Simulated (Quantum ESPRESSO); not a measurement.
Records of electronic-structure calculations.

```xyz
2
Lattice="2.830 0.000 0.000 0.000 2.830 0.000 0.000 0.000 3.660" Properties=species:S:1:pos:R:3 pbc="T T T" subject="Fixed-spin-moment curve of MnPt" method="PBE; plane waves with GBRV 1.5 PBE potentials, no spin-orbit coupling (and 1 further level or step)" program="Quantum ESPRESSO 7.5" settings_of_one_run="GBRV 1.5 PBE, potential files Mn: mn_pbe_v1.5.uspp.F.UPF, Pt: pt_pbe_v1.4.uspp.F.UPF, cutoff 544.23 eV, 10×10×10 k-mesh, 24 bands, fermi-dirac occupations, smearing width 0.05 eV, collinear spin, SCF threshold 4.00e-9, starting moments 3.5 0 μB" cost="10 runs, 9.1 min in all on 2 MPI ranks of Arm Neoverse V2, shared host (the runs of this entry)" notes="The run is spin-polarised, with a total moment of 4.24 μB a cell (absolute 4.34). The cell holds one seeded atom, so opposed orders, which may lie lower, cannot form in it." moment_of_the_free_run="4.24 μB a cell" energy_at_zero_total_moment="976 meV a cell over the lowest" delta_e_delta_m2_from_the_lowest_point_to_5p01_and_to_3p58_mu_b="581 and 246 meV/μB²"
Mn    0.000    0.000    0.000
Pt    1.415    1.415    1.830
```

[Logs and program files are shortened in this print: banners, set-up blocks, solver, clock and traceback lines can be left out without a mark of their own.]

[Logs are printed without paths, hosts, clocks, repeated set-up lines and the standing remarks that a program may print on its own settings, such as how far it seeks lower states.]

[Hosts, paths, dates, database ids (printed as entryN), source tags and the programs' standing remarks are cut or masked in the printed files.]

[Where a cell is said to come from a database of computed structures, the database is the Materials Project.]
